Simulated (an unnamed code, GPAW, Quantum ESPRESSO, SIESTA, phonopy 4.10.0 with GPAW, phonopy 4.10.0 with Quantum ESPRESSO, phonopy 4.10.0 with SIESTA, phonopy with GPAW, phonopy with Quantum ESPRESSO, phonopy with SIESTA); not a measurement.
# SiO2 (P4_2/mnm): modes at Γ in several programs

Aim: the zone-centre modes of SiO2 (P4_2/mnm) from the forces on displaced atoms, in more than one program.

Main program and level: Quantum ESPRESSO 7.5; DFT LDA, plane waves, GBRV ultrasoft pseudopotentials (first level).

**1. Starting point**

The structure is tetragonal, space group P4_2/mnm (No. 136). Conventional cell: a = 4.233 Å, b = 4.233 Å, c = 2.693 Å, α = 90.00°, β = 90.00°, γ = 90.00°. Nearest to Si lie 6 O at 1.78 to 1.84 Å. Nearest to O lie 3 Si at 1.78 to 1.84 Å. Farther neighbours and most contacts between anions are not listed.

**2. A probe with smearing**

A cheap run with smearing and empty bands tells whether the crystal has a gap, which sets the smearing width and the k meshes later on.

This step: DFT LDA, scalar-relativistic, plane waves, PAW; PAW set soft_1 (unnamed code).

The input, input.yaml:

```yaml
crystal:
  lattice:
    - [4.233169, 0.0, 0.0]
    - [0.0, 4.233169, 0.0]
    - [0.0, 0.0, 2.693495]
  atoms:
    - { symbol: Si, position: [0.5, 0.5, 0.5] }
    - { symbol: Si, position: [0.0, 0.0, 0.0] }
    - { symbol: O, position: [0.693161, 0.693161, 0.0] }
    - { symbol: O, position: [0.193161, 0.806839, 0.5] }
    - { symbol: O, position: [0.306839, 0.306839, 0.0] }
    - { symbol: O, position: [0.806839, 0.193161, 0.5] }
kpoints:
  mp_grid: { grid: [4, 4, 6] }
hamiltonian:
  xc: lda
  pseudopotentials: { kind: paw, paw: { folder: soft_1 }, xc_functional: pbe }
scf:
  occupations: { method: gaussian, width: 0.1 }
output:
  forces: true
  stress: true
  eigenvalues: true
```

Run with:

```sh
dft run input.yaml --threads 4 --pin off --max-ram 9216MiB --backend cpu --events-out ev --progress --plain --runs-dir out
```

The runs that follow: relaxing the cell, Quantum ESPRESSO LDA; displaced cells, Quantum ESPRESSO LDA (own cell); from forces to phonons, Quantum ESPRESSO LDA (own cell); atoms to rest in the given cell, GPAW LDA; forces on displaced atoms, GPAW LDA; from forces to phonons, GPAW LDA; side by side: Quantum ESPRESSO LDA GBRV ultrasoft 45 (own cell) and GPAW LDA 650; relaxing the atoms, SIESTA LDA SZP; forces on displaced atoms, SIESTA LDA SZP; from forces to phonons, SIESTA LDA SZP; side by side: Quantum ESPRESSO LDA GBRV ultrasoft 45 (own cell) and SIESTA LDA SZP; all levels side by side. Settings of the main run: X LDA, P GBRV ultrasoft, cutoff 45 Ry, smearing width 0.002 Ry, 6×6×8 k-mesh, own relaxed cell on, 1×1×1 supercell, displacement 0.02 Å, n displaced cells 3.

Before running: what should come out for the highest and lowest optical mode, Quantum ESPRESSO LDA GBRV ultrasoft 45 (own cell)?

With Quantum ESPRESSO LDA the optical modes of SiO2 at the zone centre run from 218 to 947 cm⁻¹, so it is stable at Γ. Without the LO-TO term the highest polar mode is the transverse one. In the first level's cell, GPAW LDA 650 misses Quantum ESPRESSO LDA GBRV ultrasoft 45 by 1.2 %, and SIESTA LDA SZP, the farthest, misses it by 5.5 % of its highest frequency (root mean square). GPAW LDA 650 and SIESTA LDA SZP stand 4.3 % apart by the same measure.

```
highest and lowest optical mode, Quantum ESPRESSO LDA GBRV ultrasoft 45 (own cell) : 947 and 218 cm⁻¹
highest and lowest optical mode, GPAW LDA 650                                      : 960 and 210 cm⁻¹
highest and lowest optical mode, SIESTA LDA SZP                                    : 981 and 179 cm⁻¹
highest optical zone-centre mode (no LO-TO term) (first level)                     : 946.8 cm⁻¹
```

Where modes are paired by rank, a crossing of modes can hide larger changes than these shares show. No row of the table has an imaginary mode at the zone centre; other wavevectors were not solved. No LO-TO term was added to the displaced-cell results, so polar modes near Γ lack their splitting. These are harmonic frequencies at zero temperature: anharmonic shifts and linewidths and thermal expansion are left out. The unnamed code's run uses PAW files made for PBE under another functional. The structure comes from a database and need not be the phase that is stable at ambient conditions.

Measured cost (LDA, SiO2, 6 atoms), on shared hosts:

| program | run | k-mesh | cutoff | basis | supercell | hardware | wall time |
| --- | --- | --- | --- | --- | --- | --- | --- |
| unnamed code | SCF | 4×4×6 | 420 eV | – | – | 4 threads of Arm Neoverse V2 | 0.47 s |

[Host names and launcher messages were left out of these logs when they were recorded.]

[Logs are printed without paths, hosts, clocks, repeated set-up lines and the standing remarks that a program may print on its own settings, such as how far it seeks lower states.]

[Hosts, paths, dates, database ids (printed as entryN), source tags and the programs' standing remarks are cut or masked in the printed files.]
